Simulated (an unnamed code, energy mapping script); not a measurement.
**EuO in the rock-salt structure: exchange couplings worked by hand**

A handful of total energies of EuO in the rock-salt structure fix a spin model. One order is withheld as a test.

Method: PBEsol with U = 8.4 eV on Eu f, ortho-atomic projectors; plane waves, U on orthogonalised atomic orbitals unless named otherwise, collinear spin, no spin–orbit coupling, in the unnamed code.

**Measured values to reproduce.**

For EuO, rock salt (literature value, 300 K), “Epitaxy, stoichiometry, and magnetic properties of Gd-doped EuO films on YSZ (001)” (2009, arxiv:0903.1632) quotes earlier work: lattice constant a (cubic lattice constant) 5.144 Å [Literature value at room temperature, quoted for substrate matching].

“Measurements of thermodynamic and transport properties of EuC2: a low-temperature analogue of EuO” (2011, arxiv:1103.0980) quotes from earlier work for EuO (bulk crystal): ordering temperature (Curie temperature, quoted) 69 K [literature value quoted in passing, without reference or sample details].

## Step 1: Starting point

The structure is cubic, space group Fm-3m (No. 225). Conventional cell: a = 5.085 Å, b = 5.085 Å, c = 5.085 Å, α = 90.00°, β = 90.00°, γ = 90.00°. Eu has 6 O at 2.54 Å nearest. Nearest to O lie 6 Eu at 2.54 Å. rocksalt prototype, lattice guessed from radii. Farther neighbours and most contacts between anions are not listed.

Coordinates:

```cif
data_structure
_symmetry_space_group_name_H-M 'Fm-3m'
_symmetry_Int_Tables_number 225
_cell_length_a 5.0855
_cell_length_b 5.0855
_cell_length_c 5.0855
_cell_angle_alpha 90.000
_cell_angle_beta 90.000
_cell_angle_gamma 90.000
_cell_volume 131.52
loop_
_atom_site_label
_atom_site_type_symbol
_atom_site_symmetry_multiplicity
_atom_site_Wyckoff_symbol
_atom_site_fract_x
_atom_site_fract_y
_atom_site_fract_z
_atom_site_occupancy
Eu1 Eu 4 a 0.00000 0.00000 0.00000 1
O1 O 4 b 0.50000 0.00000 0.00000 1
```

This cell was built for the study (rocksalt prototype, lattice guessed from radii), not taken from an experiment; the compound need not form in this structure.

The cell was relaxed beforehand in the unnamed code under PBEsol with U = 6 eV on Eu f, ortho-atomic projectors, from parallel moments.

## Step 2: Two of the runs

The parallel order and one order with opposed moments, in one cell and on one mesh:

The input, input.yaml:

```yaml
crystal:
  lattice:
    - [0.0, -2.54273306, -2.54273306]
    - [0.0, 2.54273306, -2.54273306]
    - [5.08546612, 0.0, 0.0]
  atoms:
    - { symbol: Eu, position: [0.5, 0.5, 0.5], spin: 7.0 }
    - { symbol: Eu, position: [0.0, 0.0, 0.0], spin: 7.0 }
    - { symbol: O, position: [0.5, 0.5, 0.0] }
    - { symbol: O, position: [0.0, 0.0, 0.5] }
magnetization:
  spin_polarized: true
kpoints:
  mp_grid: { grid: [11, 11, 8] }
hamiltonian:
  xc: pbesol
  hubbard:
    sites:
      - { species: Eu, l: f, u_eff: 8.4 }
      - { site: 0, l: f, u_eff: 8.4, starting_ns: [{ spin: up, occupation_matrix: eu1_major }, { spin: down, occupation_matrix: eu1_minor }] }
      - { site: 1, l: f, u_eff: 8.4, starting_ns: [{ spin: up, occupation_matrix: eu1_major }, { spin: down, occupation_matrix: eu1_minor }] }
    projectors: ortho-atomic
    occupation_matrices:
      eu1_major:
        matrix:
          - [0.991, 0.0, 0.0, 0.0, 0.0, 0.0, 0.0]
          - [0.0, 0.993, 0.0, 0.0, 0.0, 0.001, 0.0]
          - [0.0, 0.0, 0.993, 0.0, 0.0, 0.0, -0.001]
          - [0.0, 0.0, 0.0, 0.994, 0.0, 0.0, 0.0]
          - [0.0, 0.0, 0.0, 0.0, 0.989, 0.0, 0.0]
          - [0.0, 0.001, 0.0, 0.0, 0.0, 0.992, 0.0]
          - [0.0, 0.0, -0.001, 0.0, 0.0, 0.0, 0.992]
      eu1_minor:
        matrix:
          - [0.004, 0.0, 0.0, 0.0, 0.0, 0.0, 0.0]
          - [0.0, 0.003, 0.0, 0.0, 0.0, -0.001, 0.0]
          - [0.0, 0.0, 0.003, 0.0, 0.0, 0.0, 0.001]
          - [0.0, 0.0, 0.0, 0.001, 0.0, 0.0, 0.0]
          - [0.0, 0.0, 0.0, 0.0, 0.001, 0.0, 0.0]
          - [0.0, -0.001, 0.0, 0.0, 0.0, 0.003, 0.0]
          - [0.0, 0.0, 0.001, 0.0, 0.0, 0.0, 0.003]
scf:
  occupations: { method: fermi_dirac, width: 0.05 }
output:
  eigenvalues: true
```

Run with:

```
dft run input.yaml --threads 4 --pin off --max-ram 8192MiB --backend cpu --events-out ev --progress --plain --runs-dir out
```

Numbers of over 12 decimals in the logs are rounded to 6 here.

What it wrote:

```text
[...]
k-point 1 ↑: bands = [... 19 lower, 11.3548, 11.3548, 11.4143, 11.4894, 11.4894, 11.4916, 12.3473, 12.3473, ... 9 higher]
  k-point 2 ↑: bands = [... 19 lower, 11.3474, 11.3474, 11.3621, 11.4519, 11.4519, 11.4586, 12.0926, 12.3368, ... 9 higher]
  k-point 179 ↓: bands = [... 19 lower, 17.0840, 20.1676, 20.1676, 22.7621, 22.7621, 23.0882, 23.0882, 23.4417, ... 9 higher]
Occupation matrices written to <dir>
[key lines of the parts left out:]
SCF converged after 15 iterations
Magnetization: 14.0000 μB (30.0000 up, 16.0000 down)
Free energy (F): -18455.724031 eV
Fermi energy:    12.947540 eV
```

Elapsed: 20 s, on 4 threads of Arm Neoverse V2, shared host; peak memory 0.94 GiB; 72 s of CPU time.

input.yaml, as its differences from that of step 2:

```diff
@@ -7,3 +7,3 @@
     - { symbol: Eu, position: [0.5, 0.5, 0.5], spin: 7.0 }
-    - { symbol: Eu, position: [0.0, 0.0, 0.0], spin: 7.0 }
+    - { symbol: Eu, position: [0.0, 0.0, 0.0], spin: -7.0 }
     - { symbol: O, position: [0.5, 0.5, 0.0] }
@@ -20,3 +20,3 @@
       - { site: 0, l: f, u_eff: 8.4, starting_ns: [{ spin: up, occupation_matrix: eu1_major }, { spin: down, occupation_matrix: eu1_minor }] }
-      - { site: 1, l: f, u_eff: 8.4, starting_ns: [{ spin: up, occupation_matrix: eu1_major }, { spin: down, occupation_matrix: eu1_minor }] }
+      - { site: 1, l: f, u_eff: 8.4, starting_ns: [{ spin: up, occupation_matrix: eu1_minor }, { spin: down, occupation_matrix: eu1_major }] }
     projectors: ortho-atomic
```

What it wrote:

```text
[...]
Crystal: 4 atoms, lattice volume = 65.760 Å³
Basis set: ecut = 420 eV, 1281 PW (Γ)
Bands: 36, of which v1, the nominal top of the filled ones, is band 23 counted from 1 (22 counted from 0)
Symmetry: 8 space group operations
k-points: 180 of 968
[...]
Starting moments: Σ|m| = 14 μB on 2 of 4 sites
[...]
k-point 1 ↑: bands = [... 19 lower, 11.6419, 12.0296, 12.4401, 12.4401, 13.6201, 14.9744, 16.6070, 16.8965, ... 9 higher]
  k-point 2 ↑: bands = [... 19 lower, 11.5470, 11.8035, 12.4135, 12.4135, 13.8486, 15.5259, 16.1393, 17.4371, ... 9 higher]
  k-point 179 ↓: bands = [... 19 lower, 11.5054, 11.5092, 11.5381, 11.7052, 16.3402, 16.3866, 17.1390, 17.1719, ... 9 higher]
Occupation matrices written to <dir>
[key lines of the parts left out:]
SCF converged after 15 iterations
Magnetization: -0.0000 μB (23.0000 up, 23.0000 down)
Free energy (F): -18455.684868 eV
Fermi energy:    13.035152 eV
```

Run time: 19 s. Hardware: 4 threads; peak memory 0.98 GiB; 76 s of CPU time.

At zero occupation width the energies are -18455.72402 and -18455.68487 eV for 2 Eu atoms, so ΔE = 1000 × (-18455.68487 − (-18455.72402)) / 2 = 19.58 meV a magnetic atom.

## Step 3: The orders used, and who is opposed

Each order is measured in this way from the parallel run of its own cell. n counts, for a mean magnetic atom, the neighbours of each shell whose moment is opposed.

| order | ΔE (meV) | n at 3.60 Å (of 12) | n at 5.08 Å (of 6) |
| --- | --- | --- | --- |
| compensated +− in cell A | 19.58 | 8 | 0 |
| compensated +− in cell B | 17.92 | 6 | 6 |
| uncompensated ++− in cell C | ? | 5.33 | 1.33 |

Wanted: the couplings, and ΔE of the order “uncompensated ++− in cell C”.

## Step 4: The equations

With E = −Σ J e·e over ordered pairs of unit vectors, an atom's energy is −Σ J (z − 2n), since each opposed neighbour turns +1 into −1. Against the parallel order, ΔE = 2 Σ n J:

- 16 J₁ = 19.58
- 12 J₁ + 12 J₂ = 17.92

Cramer's rule: the determinant of the left side is D = 192; with the column of each J replaced by the energies it is D₁ = 235.0 and D₂ = 51.76. So J₁ = 1.22 meV and J₂ = 0.270 meV.

## Step 5: The order left out

ΔE = 10.66 × (1.22) + 2.66 × (0.270) = 13.76 meV.

## Step 6: Mean-field temperature

In the lowest order (parallel) a spin feels the field h = 2 J₀ m with J₀ = Σ J (z − 2n) = (1.22) × (12) + (0.270) × (6) = 16.30 meV. For classical unit spins m ≈ h/3k_BT near the transition, so k_BT = 2 J₀/3 and T = 2 × 16.30 / (3 × 0.08617) = 126 K.

## Step 7: Outcome

| Property | Result |
| --- | --- |
| J₁, Eu–Eu at 3.60 Å | 1.22 meV |
| J₂, Eu–Eu at 5.08 Å | 0.270 meV |
| ΔE predicted for the withheld order | 13.8 meV |
| ΔE of the withheld run | 13.8 meV |
| mean-field temperature by hand | 126 K |

**Reading.** The hand solution predicts 13.76 meV and the withheld run gave 13.79 meV, a miss of 0.03 meV on a scale of 19.6 meV, so these shells carry the energies well. A least-squares fit to all 4 orders gives 1.20, 0.277 and 0.0110 meV, with a third shell at 6.23 Å that the hand model leaves out. The least-squares couplings give 126 K in mean field and 97.2 K by Monte Carlo, which keeps the fluctuations. Classical unit spins leave out the factor (S+1)/S, and mean field runs high for given couplings; the two errors pull opposite ways. This set was picked because its moments stay put and its equations are well conditioned; many sets are less well behaved. Shells left out of the hand model add to these values wherever the orders used reverse them, so each J is partly a sum. The orders cannot split some shells at all: the value at 3.60 Å holds J(3.60) − 2 J(7.19) and the value at 6.23 Å holds J(6.23) + J(7.19). A fit with one more shell, at 8.04 Å, gives 1.2, 0.27, 0.011 and 0.0098 meV and 126 K in mean field. The cell was built from a prototype and relaxed; a distortion that needs a larger cell, or another structure that the compound may prefer, is not captured.

Comparison with the measured values:

| quantity | measured | PBEsol+U | mean field, by hand | Monte Carlo, fitted couplings |
| --- | --- | --- | --- | --- |
| lattice constant a (Å) | 5.144 | 5.085 (-1.1 %) | - | - |
| ordering temperature (classical spins) (K) | 69 | - | 126 (+82.8 %) | 97 (+40.9 %) |

Measured values from arxiv:0903.1632 (2009) and arxiv:1103.0980 (2011).

How well it matches: The lattice constant a is off by -1.1 %. For the ordering temperature, of the levels listed nearest comes Monte Carlo, fitted couplings (+40.9 %, a clear miss) and farthest mean field, by hand (+82.8 %, a clear miss). The grades are ours: good and fair within 0.7 and 1.5 % for the lattice constant a. Zero-point motion and thermal expansion (measured at up to 300 K) are not in the computed lattice constants.

[Logs and program files are shortened in this print: banners, set-up blocks, solver, clock and traceback lines can be left out without a mark of their own.]

[Logs are printed without paths, hosts, clocks, repeated set-up lines and the standing remarks that a program may print on its own settings, such as how far it seeks lower states.]

[Hosts, paths, dates, database ids (printed as entryN), source tags and the programs' standing remarks are cut or masked in the printed files.]

[Where a cell is said to come from a database of computed structures, the database is the Materials Project.]
